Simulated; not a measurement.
## TaN (P-62m): energy less the reference against volume, fitted and tested on a withheld row

System: TaN (P-62m), 3 N and 3 Ta in the cell. From the study “TaN (P-62m): zone-centre modes under pressure”.

Method: DFT LDA, scalar-relativistic, plane waves, PAW; PAW set soft_1. Settings shared by all rows: cutoff 420 eV. Spin-orbit coupling is left out, which can matter for the heavy elements here. The PAW files were made for PBE; the program adapts parts of them to the functional of the run, but their partial waves stay those of PBE, an approximation that was not tested in this session. Only the zone centre was solved, so an instability at another wavevector cannot show here.

Each row is one cell with its response, relaxed at fixed volume as far as symmetry leaves anything free; energies are extrapolated to zero smearing, and E0 is that at rest; shape and atoms are relaxed in each cell where symmetry leaves them free; all runs use 9×9×12 k points and Methfessel-Paxton smearing of 0.2 eV.

Computed values, one withheld:

```
volume (Å³/atom)  energy less the reference (meV/atom)
             9.9                                 142.1
           10.12                                  87.6
           10.34                                  47.4
           10.56                                  20.3
           10.78                                   4.9
           10.89                                   1.2
              11                                   0.0
           11.22                                   4.6
           11.44                                  17.7
           11.66                                     ?
```

Q: Choose a law, fit it, and give the withheld energy less the reference (volume = 11.66 Å³/atom).

**Law.** Energy against volume follows the Birch–Murnaghan form, which is a polynomial in the Eulerian strain: third order, a cubic in t = (V/10.89)^(−2/3) − 1. In symbols, E = c0 + c1 t + c2 t² + c3 t³, with energy less the reference in meV/atom.

**Fit.** Least squares on 9 rows gives c0 = 1.1985, c1 = 360.315, c2 = 27059.4 and c3 = 2936.68.

```
volume (Å³/atom)           t  computed     fit  computed − fit
             9.9    0.065602     142.1  142.12           -0.02
           10.12    0.050102      87.6   87.55            0.05
           10.34    0.035154      47.4   47.43           -0.03
           10.56    0.020726      20.3   20.32           -0.02
           10.78   0.0067912       4.9    4.89            0.01
           10.89           0       1.2    1.20            0.00
              11  -0.0066778       0.0    0.00            0.00
           11.22   -0.019705       4.6    4.58            0.02
           11.44   -0.032314      17.7   17.71           -0.01
```

The slope vanishes at t = -0.006665, so the minimum lies at V = 10.89 × (1 + t)^(−3/2) = 11 Å³/atom. There B = V d²E/dV² = (4/9)(1 + t)² (d²E/dt²) / V = 345 GPa.

**Prediction.** At volume = 11.66 Å³/atom, t = -0.044525, so the law predicts 38.54 meV/atom. The computed value is 38.4 meV/atom, 0.14 below the prediction. The row lies beyond the fitted rows, so this is an extrapolation. The miss is 5.9 times the rms residual of the fit, 0.02.

Measured cost of this study's runs, whether or not they are used above (LDA, TaN, 6 atoms, cutoff 420 eV), all on 4 threads of Arm Neoverse V2, shared host:

| run | k-mesh | runs | wall time |
| --- | --- | --- | --- |
| cell relaxation | 6×6×6 | 1 | 7.7 s |
| cell relaxation | 9×9×12 | 11 | 16 to 30 s each |
| DFPT phonons | 9×9×12 | 10 | 1.8 to 2.3 min each |

[Logs are printed without paths, hosts, clocks, repeated set-up lines and the standing remarks that a program may print on its own settings, such as how far it seeks lower states.]

[Hosts, paths, dates, database ids (printed as entryN), source tags and the programs' standing remarks are cut or masked in the printed files.]
